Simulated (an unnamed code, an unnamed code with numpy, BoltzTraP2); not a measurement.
## ZnCdSeS: electron mobility, acoustic against temperature, fitted and tested on a withheld row

System: ZnCdSeS, 1 Zn, 1 Cd, 1 Se and 1 S in the cell, space group P3m1. Cell as run: a = 4.011, b = 4.011, c = 6.722 Å, angles 90.0, 90.0, 120.0°, 4 atoms. From the study “ZnCdSeS: polar coupling, polarons and model mobilities”.

Method: DFT PBEsol, scalar-relativistic, plane waves, PAW (unnamed code). Settings shared by all rows: cutoff 420 eV. The relaxation-time mobilities include in-scattering, computed again from the inputs after a first pass without it. The continuum model cannot tell whether a carrier traps itself on a few atoms, as holes do in many halides and oxides. Two models stand side by side: the polaron model dresses the carrier and counts polar modes alone, while the relaxation-time model keeps the bare mass and adds acoustic and impurity scattering, so their mobilities need not agree. Hellwarth's formula also reads low where kT is well under the phonon energy, by about 3kT/2ħω. These are closed-form models on parabolic, isotropic bands, good for trends.

Models at n = N_ionised = 1e16 cm^-3; no intervalley or optical deformation scattering.

Computed values, one withheld:

| temperature (K) | electron mobility, acoustic (cm²/Vs) |
| --- | --- |
| 100 | 462000 |
| 150 | 253000 |
| 200 | 164000 |
| 300 | 89600 |
| 400 | 58200 |
| 500 | ? |
| 700 | 25200 |

What electron mobility, acoustic should the row at temperature = 500 K hold? Fit a suitable law to the other rows.

**Law.** Phonon-limited mobilities often follow a power of the temperature over a limited range, a straight line of ln μ against ln T. Only rows from 200 K up are used. In symbols, ln μ = c0 + c1 ln T, with electron mobility, acoustic in cm²/Vs.

**Fit.** Least squares on 4 rows: the means are 5.88617 for ln T and 11.1292 for ln μ; the sums about the means are Sxx = 0.832076 and Sxy = -1.24428. So c1 = Sxy/Sxx = -1.4954 and c0 = 11.1292 − c1 × 5.88617 = 19.931.

| temperature (K) | ln T | ln μ | computed | fit | computed − fit |
| --- | --- | --- | --- | --- | --- |
| 200 | 5.2983 | 12.0076 | 164000 | 164049.3 | -49.3 |
| 300 | 5.7038 | 11.4031 | 89600 | 89459.2 | 140.8 |
| 400 | 5.9915 | 10.9716 | 58200 | 58180.8 | 19.2 |
| 700 | 6.5511 | 10.1346 | 25200 | 25197.1 | 2.9 |

The exponent is c1 = -1.5, so μ goes as T^-1.5 over this range. This recovers the T^(−3/2) law that the deformation-potential formula has built in.

**Prediction.** At temperature = 500 K, ln T = 6.2146, the fit gives ln μ = 10.6377, so the law predicts 41676.3 cm²/Vs. The computed value is 41700 cm²/Vs, 23.7 above the prediction (0.1 % of it). The row lies between fitted rows, so this is an interpolation.

Measured cost of this study's runs, whether or not they are used above (PBEsol, ZnCdSeS, 4 atoms), all on 2 threads of Intel Xeon 6975P-C (Granite Rapids), shared host:

| program | run | k-mesh | cutoff | dense mesh | runs | wall time |
| --- | --- | --- | --- | --- | --- | --- |
| unnamed code | SCF | 6×6×4 | 420 eV | – | 1 | 1.9 s |
| unnamed code | cell relaxation | 12×12×6 | 420 eV | – | 2 | 26 to 45 s each |
| unnamed code | SCF, dense-mesh levels and bands, from a saved state | 12×12×6 | 420 eV | 18×18×10 | 1 | 22 s |
| unnamed code | SCF and states at listed k-points, from a saved state | 12×12×6 | 420 eV | – | 1 | 11 s |
| BoltzTraP2 | BoltzTraP2 interpolation and integration | – | – | 18×18×10 | 1 | 3.7 s |
| unnamed code | relaxation of atoms and states at listed k-points | 9×9×4 | 420 eV | – | 6 | 12 to 28 s each |
| unnamed code | SCF | 9×9×4 | 420 eV | – | 2 | 3 to 8.3 s each |
| unnamed code | relaxation of atoms | 9×9×4 | 420 eV | – | 1 | 31 s |
| unnamed code | DFPT phonons | 12×12×6 | 420 eV | – | 1 | 6.1 min |

[Hosts, paths, dates, database ids (printed as entryN), source tags and the programs' standing remarks are cut or masked in the printed files.]
